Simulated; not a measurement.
# BP (F-43m): V_P-Be_B, q = 0, part 2 of 2

Wanted: the geometry of V_P-Be_B at charge 0 in BP (F-43m), and the states that it brings. We take a cell of 54 host atoms with 1 site emptied and Be put on another atom's site.

Plane-wave PAW DFT, r2SCAN; relaxation and single points of a defect supercell.

So far: The starting structure; Geometry, r2SCAN.

### Step 3. Levels and charges at this geometry

Level of this step: plane-wave PAW DFT, r2SCAN; single point of a neutral defect supercell on the structure relaxed with r2SCAN; PAW set soft_1.

This run also reports how far each state near the gap is spread.

q0.point/input.yaml reads:

```yaml
crystal:
  checkpoint: "../q0.relax.run"
  host: checkpoint
basis:
  ecutwfc: 500
  xc_grid: 2
hamiltonian:
  xc: r2scan
  pseudopotentials: { kind: paw, paw: { folder: soft_1 } }
kpoints:
  mp_grid: { grid: [2, 2, 2], shift: [0.5, 0.5, 0.5] }
scf:
  occupations: { method: fixed }
  max_iter: 60
output:
  forces: true
  eigenvalues: true
  charged_corrections:
    epsilon: 9.31
    static_epsilon: 9.42
    defect_position: [0.291667, 0.625, 0.625]
  eigenstates: { localisation: true }
  populations: true
  band_densities: [{ bands: [v1, v1] }, { bands: [c1, c1] }]
  write_density: true
  write_potential: true
  volumetric_format: npy
checkpoint:
  read: "../q0.relax.run"
  write: "../q0.point.run"
  compress: false
  write_wavefunctions: false
  write_every: 100000
```

Run with:

```
$ dft run input.yaml --threads 4 --pin off --max-ram 7536MiB --backend cpu --events-out ev --progress --plain --runs-dir out
```

Numbers of over 12 decimals in the logs are rounded to 6 here.

What it wrote:

```text
[...]
crystal.checkpoint: the structure is that of <dir>, a `relax` run, at its step 5: its result, under r2scan at a charge of 0 e; 53 atoms read, 0 with a starting moment; crystal.structure_sha256 for this input is
[...]
Crystal: 53 atoms, lattice volume = 630.129 Å³
Basis set: ecut = 500 eV, 16049 PW (Γ), exchange–correlation on 144×144×144 points (8 copies of the dense FFT grid, shifted against one another)
Bands: 158, of which v1, the nominal top of the filled ones, is band 105 counted from 1 (104 counted from 0)
Symmetry: 1 space group operations
[...]
k-points: 4 of 8 (time reversal used)
[...]
SCF iter   1: F=—  HF=-23922.967615 eV  |F-HF|=—  |Δ(HF+E_count)|=         —  Δρ=7.61e-7  dr2=3.73e-9  dr2_τ=1.94e-10  ethr=5.63e-12  ⟨swp⟩=3.0  Hψ=1481  notcnv=0
[...]
SCF iter   2: F=-23922.967615 eV  HF=-23922.967615 eV  |F-HF|=9.02e-10  |Δ(HF+E_count)|=   1.45e-9  Δρ=4.89e-7  dr2=1.58e-9  dr2_τ=2.02e-11  ethr=1.78e-12  ⟨swp⟩=8.0  Hψ=2816  notcnv=0
SCF 1 converged in 2 iterations: F = -23922.967615 eV  dr2 = 1.58e-9
[...]
SCF converged after 2 iterations
Free energy (F): -23922.967615 eV
[...]
Internal energy: -23922.967615 eV  (E = F + TS)
E sigma→0 (E₀):  -23922.967615 eV
Fermi energy:    8.597907 eV
[...]
--- Forces (eV/Å), atoms counted from 1 ---
  atom   1  B     -0.00021601    -0.00034350    -0.00057245
  atom   2  P     -0.00027165    -0.00003711     0.00037782
  [... 3 atoms left out ...]
  atom   6  P     -0.00016375    -0.00091957     0.00167306
  [... 4 atoms left out ...]
  atom  11  P      0.00076384     0.00070036     0.00121558
  [... 3 atoms left out ...]
  atom  15  P     -0.00013282     0.00094364    -0.00035011
  atom  16  B      0.00021868     0.00027701     0.00035276
  [... 4 atoms left out ...]
  atom  21  P      0.00199574    -0.00093433     0.00005144
  [... 3 atoms left out ...]
  atom  25  P      0.00135388    -0.00033524    -0.00075529
  [... 1 atom left out ...]
  atom  27  P     -0.00052631    -0.00008255    -0.00073879
  atom  28  B     -0.00003330     0.00061165    -0.00200286
  [... 3 atoms left out ...]
  atom  32  B     -0.00140808    -0.00202460     0.00239865
  [... 1 atom left out ...]
  atom  34  Be     0.00054332    -0.00033194    -0.00083283
  [... 19 atoms left out ...]
  max |Σ_I F_I| component: 4.98e-3 eV/Å
--- Band table (eV) ---
[...]
[... further k-points left out ...]
--- Löwdin populations: 53 sites ---
  site symbol       q [e]
     0      B      3.6285
     1      P      4.2888
  [... 3 atoms left out ...]
     5      P      4.2886
  [... 4 atoms left out ...]
    10      P      4.8277
  [... 3 atoms left out ...]
    14      P      4.8277
    15      B      3.5432
  [... 4 atoms left out ...]
    20      P      4.2885
  [... 3 atoms left out ...]
    24      P      4.2885
  [... 1 atom left out ...]
    26      P      4.8277
    27      B      3.5434
  [... 3 atoms left out ...]
    31      B      3.5438
  [... 1 atom left out ...]
    33     Be      0.6001
  [... 19 atoms left out ...]
  spilling = 0.010035 (of n_electrons = 210.000000)
--- Band densities, each state counted as filled ---
  window                                       electrons  max residual (eV)  cut levels
  bands: [v1, v1]                               2.000000             1.5e-9           1
  bands: [c1, c1]                               2.000000             3.0e-5           1
```

The job ended after 27 s (4 threads of Arm Neoverse V1, shared host; peak memory 2.5 GiB).

States next to the filling edge at the first k-point, on the run's own zero (eigenstates.tsv). The participation number counts the atoms that a state is spread over, of 53; bands count from 0.

```
spin  band  energy (eV)  occupation  participation  largest share on  share
both    99        7.472        2.00           16.5               B28   0.12
both   100        7.757        2.00           49.8              Be34   0.03
both   101        7.872        2.00           34.0               P11   0.08
both   102        7.873        2.00           34.0               P27   0.09
both   103        8.598        2.00           28.5               P27   0.09
both   104        8.598        2.00           28.5               P11   0.07
both   105       10.444        0.00            9.1               B16   0.28
both   106       10.445        0.00            9.1               B32   0.26
both   107       10.826        0.00           51.4               P35   0.02
both   108       10.850        0.00           47.0               B32   0.05
both   109       10.850        0.00           47.0               B28   0.04
```

Under r2SCAN at the first k-point of a 2×2×2 shifted mesh, the highest filled state is spread over 28 of 53 atoms, and the lowest empty one, 1.85 eV above it, is spread over 9 of 53 atoms.

Löwdin populations of the atoms near the centre, and their excess over far atoms of the same element, which can also hold differences between inequivalent host sites (the log counts sites from 0):

```
atom  distance from the centre (Å)  electrons  excess
Be34                          0.76      0.600       -
 P27                          2.48      4.828   0.530
 P11                          2.49      4.828   0.530
 P15                          2.49      4.828   0.530
 B28                          2.57      3.543  -0.082
 B32                          2.57      3.544  -0.082
 B16                          2.58      3.543  -0.082
 P21                          3.33      4.289  -0.010
```

Smooth density of the highest filled band in the ac plane at fractional y = 0.625, through the centre, with atoms of P and B and Be within 0.45 Å of it.

Ten steps, logarithmic in the rise over the least value, from '0' (0.000 Å⁻³) to '9' (0.064 Å⁻³), each cell a mean:
```
578886410245554200134443101
456776333124554200123444212
234456777421344333211233322
211247999741123455310123343
321247999853102455420012344
433346799864311245421122344
554334678765553134433333234
565433456777876312355554322
455432113689998620146666411
344321001578999622124566422
333211012357888645421345444
431111122334566677641024566
531001233333333578752002566
541012345543212578752101356
653332345654211467754331135
566554334554322245566664213
256665321244443221478886410
034665322233443210357887411
312345455432333322235666555
520123566532123443222345787
641002466542111344311124788
642110256542000234321013678
654442135542211124432112467
577765301344443101344322234
```
Columns run along a (9.6 Å), rows up along c (9.6 Å). Atoms in or near the plane, at fractional coordinates: P at (0.25, 0.25), P at (0.25, 0.92), B at (0.00, 0.00), B at (0.00, 0.33), B at (0.98, 0.67), P at (0.58, 0.25), P at (0.59, 0.58), P at (0.58, 0.92), B at (0.33, 0.00), B at (0.34, 0.32), Be at (0.32, 0.66), P at (0.92, 0.25), P at (0.92, 0.58), P at (0.92, 0.92) and more.

Smooth density of the lowest empty band in the ac plane at fractional y = 0.625, through the centre, with atoms of P and B and Be within 0.45 Å of it.

Ten steps, logarithmic in the rise over the least value, from '_' (0.00 Å⁻³) to '@' (0.17 Å⁻³), each cell a mean:
```
::..__....::::::..........__________::==++++==--::::--
....______....::::::....______________..::----::..::::
________..::::----::....________________..::--==--..__
::....__..--====--::..__________________..::==++++--..
====--::..::--====::..____________..______::==++++==::
****++==::..::----::..________..........__..--++++++--
##%%##**==::..::::::................::--::__::==++++--
%%@@@@##++--........::::::::::::::..--++++--..--====--
##@@@@%%**--::____..::--====--::::..::++++++--::----::
++##%%##++--::........--======::::::..--==++==--......
--++++++==--::::::::..::--==--::..::....::--==--..____
__::--------==++++==--::..::::....::::......::..__..__
____....::==**####**++==::....____......__________....
::______::==**%%@@%%##++--..________....__________..::
::..____..--++%%@@@@%%##++--____......____________..::
..::::..__..--++##%%%%**++--..__::::::..____________..
..::::::..__..::::--==--::::....::--::..______________
__............::--==++++====--..::::::..______________
__________....::--==++++++++++--::::..________..______
________..::==--::::--========--------..________..____
__________::==++==::..::----::::--====--::____________
__________..--++++==::____......--++++++==::__________
____........::==++++==..________::==****++==::____....
::......::::....::----::..________::==****++--::..::--
```
Columns run along a (9.6 Å), rows up along c (9.6 Å). Atoms in or near the plane, at fractional coordinates: P at (0.25, 0.25), P at (0.25, 0.92), B at (0.00, 0.00), B at (0.00, 0.33), B at (0.98, 0.67), P at (0.58, 0.25), P at (0.59, 0.58), P at (0.58, 0.92), B at (0.33, 0.00), B at (0.34, 0.32), Be at (0.32, 0.66), P at (0.92, 0.25), P at (0.92, 0.58), P at (0.92, 0.92) and more.

Electrostatic potential energy in the ac plane at fractional y = 0.625, through the centre, with atoms of P and B and Be within 0.45 Å of it. With pseudopotentials it is smooth inside the atoms' cores, unlike the true potential.

Ten even steps from '0' (-39 eV) to '9' (12 eV), each cell a mean:
```
446742366436752366436752357
888840026878840016878840015
799972004899962003799972002
799996324799996313799997313
899999877899999867899999867
799999888899999987789999876
369999864589999973368999863
148999862258887873127877773
557999985347863466436752356
888999998668851026778850015
799999999999972003799972002
799999999999996313799996313
899999999999999866899999866
789999988899999987789999986
368999985469999974358999973
126877774227877774126877774
436752356435752256436752367
878840015777740015778840015
799972003789872003799972003
799997324799997323799996313
899999877899999877899999877
789999987799999987789999986
268999973368999973368999973
126877873127877873126877874
```
Columns run along a (9.6 Å; values clipped at the 3rd and 97th percentile), rows up along c (9.6 Å). Atoms in or near the plane, at fractional coordinates: P at (0.25, 0.25), P at (0.25, 0.92), B at (0.00, 0.00), B at (0.00, 0.33), B at (0.98, 0.67), P at (0.58, 0.25), P at (0.59, 0.58), P at (0.58, 0.92), B at (0.33, 0.00), B at (0.34, 0.32), Be at (0.32, 0.66), P at (0.92, 0.25), P at (0.92, 0.58), P at (0.92, 0.92) and more.

### Step 4. What came out

- charge: 0
- total moment: none, the run has no spin polarisation
- energy gained in the first finished relaxation of this state as set up: 1.76 eV, from the randomly displaced start
- largest displacement from the ideal sites: 0.23 Å
- atoms nearest to the centre: Be 0.76, P 2.48, P 2.49, P 2.49, B 2.57, B 2.57, B 2.58 Å
- highest filled state at the first k-point: spread over 28 of 53 atoms
- lowest empty state at the first k-point: 1.85 eV above it, spread over 9 of 53 atoms

At charge 0 the cell relaxes by 1.76 eV from its start (a figure that depends in part on that start) in its first finished relaxation; after the last one (r2SCAN) atoms stand up to 0.23 Å from the ideal sites; at the first k-point the highest filled state is spread over 28 of 53 atoms and the lowest empty one lies 1.85 eV above it. The energy fell by 1.760 eV from the randomly displaced start; against the sites as typed, Be34 ends farthest off, by 0.23 Å, once the mean shift is taken out. Keep in mind: r2SCAN makes the gap too small and tends to spread out bound carriers.

[Logs are printed without paths, hosts, clocks, repeated set-up lines and the standing remarks that a program may print on its own settings, such as how far it seeks lower states.]

[Hosts, paths, dates, database ids (printed as entryN), source tags and the programs' standing remarks are cut or masked in the printed files.]

[A defect's name tells the site on which it was built; relaxed atoms can leave that site.]

[For some hosts the program warned that the k-mesh of the response run may be too coarse for force constants and the static dielectric constant; such warnings are not shown here.]
